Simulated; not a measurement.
# Charge state −1 of Li_Zn in ZnS (F-43m), part 2 of 2

One charge state (−1) of a substitutional impurity in ZnS (F-43m), run in a cell of 54 host atoms with 1 Zn taken out and 1 Li put in.

Plane-wave PAW DFT, r2SCAN; relaxation and single points of a defect supercell at fixed charge in a uniform background.

So far: The starting structure; Relaxation, r2SCAN.

### Step 3. Levels and charges at this geometry

Level of this step: plane-wave PAW DFT, r2SCAN; single point of a charged defect supercell on the structure relaxed with r2SCAN; PAW set soft_1.

Defect states can disperse in a cell of this size, so the energy is taken again at a 2×2×2 shifted mesh, on the relaxed structure. This run also reports how far each state near the gap is spread.

The sampling is now a 2×2×2 shifted mesh.

The input, qm1.point/input.yaml:

```yaml
crystal:
  checkpoint: "../qm1.relax.run"
  host: checkpoint
total_charge: -1
basis:
  ecutwfc: 500
  xc_grid: 2
hamiltonian:
  xc: r2scan
  pseudopotentials: { kind: paw, paw: { folder: soft_1 } }
kpoints:
  mp_grid: { grid: [2, 2, 2], shift: [0.5, 0.5, 0.5] }
scf:
  occupations: { method: fermi_dirac, width: 0.01 }
  max_iter: 60
output:
  forces: true
  eigenvalues: true
  charged_corrections:
    epsilon: 6.09
    static_epsilon: 9.21
    defect_position: [0.666667, 0.333333, 0.666667]
  eigenstates: { localisation: true }
  populations: true
  band_densities: [{ bands: [v1, v1] }, { bands: [c1, c1] }]
  write_density: true
  write_potential: true
  volumetric_format: npy
checkpoint:
  read: "../qm1.relax.run"
  write: "../qm1.point.run"
  compress: false
  write_wavefunctions: false
  write_every: 100000
```

The run is started by

```console
> dft run input.yaml --threads 4 --pin off --max-ram 15073MiB --backend cpu --events-out ev --progress --plain --runs-dir out
```

Numbers of over 12 decimals in the logs are rounded to 6 here.

The program printed:

```text
[...]
crystal.checkpoint: the structure is that of <dir>, a `relax` run, at its step 4: its result, under r2scan at a charge of -1 e; 54 atoms read, 0 with a starting moment; crystal.structure_sha256 for this input is
[...]
Crystal: 54 atoms, lattice volume = 1057.178 Å³
Basis set: ecut = 500 eV, 26813 PW (Γ), exchange–correlation on 180×180×180 points (8 copies of the dense FFT grid, shifted against one another)
Bands: 293, of which v1, the nominal top of the filled ones, is band 239 counted from 1 (238 counted from 0)
Symmetry: 1 space group operations
[...]
k-points: 4 of 8 (time reversal used)
[...]
Stability of the state it starts from, as read at its close in the unpolarized treatment: not read negative (Ritz values of 1 − χ₀K, real part plus size of imaginary part, from 1.0 to 1.7, by its mixing steps under no symmetry)
[...]
SCF iter   8: F=-111176.622428 eV  HF=-111176.622428 eV  |F-HF|=2.75e-9  |Δ(HF+E_count)|=   4.90e-8  Δρ=1.77e-6  dr2=2.25e-8  dr2_τ=5.91e-10  ethr=2.09e-11  ⟨swp⟩=28.0  Hψ=12232  notcnv=0
SCF 1 converged in 8 iterations: F = -111176.622428 eV  dr2 = 2.25e-8
[...]
SCF converged after 8 iterations
Free energy (F): -111176.622428 eV
[...]
Internal energy: -111176.622428 eV  (E = F + TS)
E sigma→0 (E₀):  -111176.622428 eV
Fermi energy:    7.017194 eV
[...]
--- Forces (eV/Å), atoms counted from 1 ---
  atom   1  Zn     0.02126747     0.02743722     0.02137749
  atom   2  S     -0.02460431    -0.01969537    -0.02064154
  [... 8 atoms left out ...]
  atom  11  Zn     0.03559795     0.02957299     0.01795805
  [... 10 atoms left out ...]
  atom  22  S     -0.00428940    -0.00356750    -0.00403702
  [... 1 atom left out ...]
  atom  24  S     -0.02747473    -0.02603356     0.04230981
  [... 3 atoms left out ...]
  atom  28  S     -0.03402852     0.04015372    -0.02004221
  [... 11 atoms left out ...]
  atom  40  S      0.03336141    -0.02303707    -0.02256746
  atom  41  Zn     0.01922688     0.02125950     0.02053543
  [... 1 atom left out ...]
  atom  43  Zn     0.02738945     0.02174722     0.02159723
  [... 1 atom left out ...]
  atom  45  Zn     0.02643867     0.01763243     0.02951752
  [... 1 atom left out ...]
  atom  47  Li    -0.00412180    -0.00754812    -0.00785285
  [... 5 atoms left out ...]
  atom  53  Zn     0.02383154     0.03083746     0.02368494
  [... 1 atom left out ...]
  max |Σ_I F_I| component: 9.61e-4 eV/Å
--- Charged-cell corrections in eV (Makov–Payne, q = -1.000 e, ε = 6.090 of the electrons, 9.210 with the ions) ---
[...]
E_corr1          = +0.335193  (monopole, q²α_M/2εL)
  F Makov-Payne    = n/a  (the rows are of the electrons' constant alone; dft place-levels tells what screens the charge)
[...]
--- Band table (eV) ---
[...]
[... further k-points left out ...]
--- Löwdin populations: 54 sites ---
  site symbol       q [e]
     0     Zn     10.6802
     1      S      7.1426
  [... 8 atoms left out ...]
    10     Zn     10.6777
  [... 10 atoms left out ...]
    21      S      7.1402
  [... 1 atom left out ...]
    23      S      7.1417
  [... 3 atoms left out ...]
    27      S      7.1414
  [... 11 atoms left out ...]
    39      S      7.1414
    40     Zn     10.6774
  [... 1 atom left out ...]
    42     Zn     10.6776
  [... 1 atom left out ...]
    44     Zn     10.6773
  [... 1 atom left out ...]
    46     Li      2.4203
  [... 5 atoms left out ...]
    52     Zn     10.6775
  [... 1 atom left out ...]
  spilling = 0.010597 (of n_electrons = 478.000000)
--- Band densities, each state counted as filled ---
  window                                       electrons  max residual (eV)  cut levels
  bands: [v1, v1]                               2.000000             2.9e-9           1
  bands: [c1, c1]                               2.000000             2.9e-4           0
```

Wall time 2.5 min (4 threads of Arm Neoverse V2, shared host); peak memory 7 GiB.

In the SCF lines HF is the Harris–Foulkes energy and dr2 the Hartree energy of the density residual, in eV; the loop may stop once dr2 is under the threshold and the program's other checks hold. Hψ counts applications of the Hamiltonian.

Under r2SCAN at a 2×2×2 shifted mesh the largest force component on this structure is 0.04 eV/Å.

From eigenstates.tsv, first k-point; energies on the run's zero. The participation number counts the atoms that a state is spread over, of 54; bands count from 0.

```csv
spin,band,energy (eV),occupation,participation,largest share on,share
both,233,4.816,2.00,29.8,S24,0.09
both,234,4.980,2.00,18.8,S22,0.17
both,235,5.004,2.00,35.5,S40,0.08
both,236,5.005,2.00,35.4,S24,0.07
both,237,5.411,2.00,35.5,S40,0.07
both,238,5.412,2.00,35.5,S24,0.07
both,239,8.616,0.00,51.1,Zn1,0.03
both,240,9.321,0.00,46.8,Zn3,0.03
both,241,9.508,0.00,41.2,Zn21,0.06
both,242,9.652,0.00,50.2,Zn27,0.03
both,243,9.653,0.00,50.2,Zn39,0.03
```

Under r2SCAN at the first k-point of a 2×2×2 shifted mesh, the highest filled state is spread over 35 of 54 atoms, and the lowest empty one, 3.20 eV above it, is spread over 51 of 54 atoms.

Valence electrons by atom (Löwdin), nearest atoms first, with the excess over far atoms of the same element, which can also hold differences between inequivalent host sites (the log counts sites from 0):

```csv
atom,distance from the centre (Å),electrons,excess
Li47,0.02,2.420,-
S22,2.34,7.140,-0.004
S40,2.36,7.141,-0.003
S28,2.36,7.141,-0.003
S24,2.37,7.142,-0.002
Zn11,3.78,10.678,-0.002
Zn53,3.78,10.678,-0.002
Zn45,3.78,10.677,-0.002
```

Smooth density of the highest filled band in the ac plane at fractional y = 0.333, through the centre, with atoms of Zn and Li within 0.45 Å of it.

Values in units of 1e-2 Å⁻³, 13 rows by 16 columns, each cell a mean:
```
0.7 0.1 0.4 0.3 0.0 1.2 0.4 0.5 0.7 0.1 0.8 0.7 0.1 0.4 0.1 0.1
0.0 0.0 0.3 0.6 0.4 0.1 0.1 0.2 1.2 1.6 0.4 0.0 0.1 0.4 0.5 0.2
0.1 0.0 0.0 0.2 0.3 0.1 0.0 0.0 0.4 1.2 0.8 0.1 0.0 0.0 0.2 0.3
0.2 0.0 0.0 0.0 0.3 0.5 0.0 0.0 0.0 0.1 0.2 0.1 0.1 0.1 0.1 0.5
1.9 0.2 0.4 0.2 0.2 2.1 0.4 0.4 0.4 0.0 0.0 0.2 0.6 0.9 0.2 0.9
0.1 0.1 0.6 1.0 0.3 0.1 0.1 0.4 1.2 0.6 0.1 0.1 0.5 1.8 1.2 0.2
0.2 0.0 0.1 0.4 0.5 0.2 0.0 0.1 0.5 0.9 0.4 0.1 0.1 0.3 0.8 0.6
0.1 0.0 0.0 0.0 0.1 0.1 0.0 0.0 0.0 0.2 0.3 0.0 0.0 0.0 0.1 0.3
2.2 0.1 0.3 0.1 0.3 2.0 0.2 0.1 0.1 0.1 2.1 0.7 0.1 0.1 0.1 1.4
0.3 0.2 0.7 0.7 0.1 0.2 0.1 0.3 0.7 0.2 0.1 0.2 0.2 0.5 0.3 0.0
0.0 0.0 0.2 0.8 0.8 0.2 0.0 0.1 0.6 1.0 0.3 0.0 0.0 0.2 0.6 0.3
0.1 0.0 0.0 0.1 0.3 0.2 0.0 0.0 0.1 0.3 0.2 0.0 0.0 0.0 0.1 0.2
0.7 0.0 0.1 0.0 0.5 2.1 0.1 0.2 0.1 0.1 1.8 0.3 0.0 0.0 0.0 0.7
```
Columns run along a (11.4 Å), rows up along c (11.4 Å). Atoms in or near the plane, at fractional coordinates: Zn at (0.00, 0.00), Zn at (0.00, 0.34), Zn at (0.00, 0.66), Zn at (0.34, 0.00), Zn at (0.33, 0.33), Zn at (0.34, 0.67), Zn at (0.66, 0.00), Zn at (0.66, 0.34), Li at (0.67, 0.67).

Smooth density of the lowest empty band in the ac plane at fractional y = 0.333, through the centre, with atoms of Zn and Li within 0.45 Å of it.

Ten steps, logarithmic in the rise over the least value, from '_' (0.03 × 1e-3 Å⁻³) to '@' (7.87 × 1e-3 Å⁻³), each cell a mean:
```
%%######++==++++####%%%%**++==--======++++%%##****====++++**####
####%%##++++####++++######**++==++**++==++****##**==++####**++##
##%%%%##++++##%%##++++**####**++++**##**++++****++==**%%@@%%**++
++######**==++####**====******++++++****++====++++====**%%##**==
++**######**++==========++++++++====----==----==========++++====
##############**************++++====::....::::----====++++******
##%%%%############******##****++====--..__....::----==++**##****
@@######******####**@@%%******++++==--::..::::..::--====++****%%
%%##****++++**++****##%%******++++++--::..::____..--==++++++++**
****##**==**####++==********++++****++--::::::....::==****++==++
++**##**++**%%%%##====******==::++******==----------==******++==
==++****++++##%%##++--++****++--::==****++++==========++****++==
--==++******++++++++++++******++==----++++++++++++++++++++++==--
++++++******################******++++++**********++********++++
********++**##%%%%####%%%%####******##**++**####**++++**####****
@@####**====++##%%##@@@@##%%**++==++****##@@##****++====**##**%%
%%##****========**##%%%%####**========++**%%##****==++++==++####
%%%%%%##++**####++++##%%%%##**++####**++**######**==++####**++##
##%%%%##****##%%##++++##%%##**++##%%%%##++**######++==##%%##**++
**##%%%%##****####++--++******++**######******####**====**##**==
**####%%####****++======++******++++++++++****######****++++++++
##########%%%%%%##************************######################
##%%%%######%%%%%%####**##**++++++**####**##%%%%########%%%%####
@@##%%##****##%%%%##@@%%****==--==++****##@@######**++**##%%##@@
```
Columns run along a (11.4 Å), rows up along c (11.4 Å). Atoms in or near the plane, at fractional coordinates: Zn at (0.00, 0.00), Zn at (0.00, 0.34), Zn at (0.00, 0.66), Zn at (0.34, 0.00), Zn at (0.33, 0.33), Zn at (0.34, 0.67), Zn at (0.66, 0.00), Zn at (0.66, 0.34), Li at (0.67, 0.67).

Valence density in the ac plane at fractional y = 0.333, through the centre, with atoms of Zn and Li within 0.45 Å of it. It is the smooth field of the valence electrons, not physical close to the nuclei.

Ten steps, logarithmic in the rise over the least value, from '0' (0 e/Å³) to '9' (30 e/Å³), each cell a mean:
```
87311111137862111112587411111126
33211222212332112221133211222212
11001222211110112222111101122221
00000112221000001222100000012221
00000001111000000011100000001111
10000000111100000000000000000111
31000001245310000000220000000245
96200001269951000001565100000259
97311111137862111110255201111136
33211222212332112221001001122212
11101222211111112222100000122221
00000112221000001222100000012221
00000001111000000111110000001111
10000001121000000012210000000122
52000001245310000013663100000246
96210001269841000014897310000159
86311111137862111112487411111126
23211222212332112221123211222211
10001222211110112222110001122221
00000112221000001222110000012221
00000001111000000111110000001111
10000001111100000011110000000111
42000001245410000013552000000245
96200001269951000014897310000259
```
Columns run along a (11.4 Å), rows up along c (11.4 Å). Atoms in or near the plane, at fractional coordinates: Zn at (0.00, 0.00), Zn at (0.00, 0.34), Zn at (0.00, 0.66), Zn at (0.34, 0.00), Zn at (0.33, 0.33), Zn at (0.34, 0.67), Zn at (0.66, 0.00), Zn at (0.66, 0.34), Li at (0.67, 0.67).

From the caveats of place-levels on the r2SCAN run of this state at a 2×2×2 shifted mesh, each cut to its opening words:

- charge −1: it parts from the run at its places by a charge that spreads by about 3.1 Å along one vector (1.6 Å or more is wide), by its potential at epsilon 6.09, taken [...]
- charge −1: its alignment with the host at atomic sites is doubtful: the mean over the far sites moves by +0.0601 eV from their farther parts to their nearer, more than [...]

### Step 4. Outcome

```yaml
charge: −1
total_moment: none, the run has no spin polarisation
energy_gained_in_the_first_finished_relaxation_of_this_state_as_set_up: 0.71 eV, from the randomly displaced start
largest_displacement_from_the_ideal_sites: 0.05 Å
neighbours_of_li47: S 2.36, S 2.36, S 2.36, S 2.36, Zn 3.77, Zn 3.77, Zn 3.77, Zn 3.79, Zn 3.79, Zn 3.79, Zn 3.79, Zn 3.79, Zn 3.79, Zn 3.80 Å
move_of_li47_off_its_site: 0.02 Å
highest_filled_state_at_the_first_k_point: spread over 35 of 54 atoms
lowest_empty_state_at_the_first_k_point: 3.20 eV above it, spread over 51 of 54 atoms
```

At charge −1 the cell relaxes by 0.71 eV from its start (a figure that depends in part on that start) in its first finished relaxation; after the last one (r2SCAN) atoms stand up to 0.05 Å from the ideal sites; at the first k-point the highest filled state is spread over 35 of 54 atoms and the lowest empty one lies 3.20 eV above it. place-levels (r2SCAN) holds charge −1 at 0 μB, and puts (0/−1) at 0.08 eV above the valence top, with a gap of 2.70 eV. The energy fell by 0.711 eV from the randomly displaced start; against the sites as typed, Zn11 ends farthest off, by 0.05 Å, once the mean shift is taken out. Against a neutral run at the same places, place-levels reads the difference in charge as wide (3.08 Å where it is widest against the cell, wide from 1.62 Å); the carrier so read can be that of either run. Keep in mind: r2SCAN makes the gap too small and tends to spread out bound carriers.

[Logs are printed without paths, hosts, clocks, repeated set-up lines and the standing remarks that a program may print on its own settings, such as how far it seeks lower states.]

[Hosts, paths, dates, database ids (printed as entryN), source tags and the programs' standing remarks are cut or masked in the printed files.]

[A defect's name tells the site on which it was built; relaxed atoms can leave that site.]

[For some hosts the program warned that the k-mesh of the response run may be too coarse for force constants and the static dielectric constant; such warnings are not shown here.]
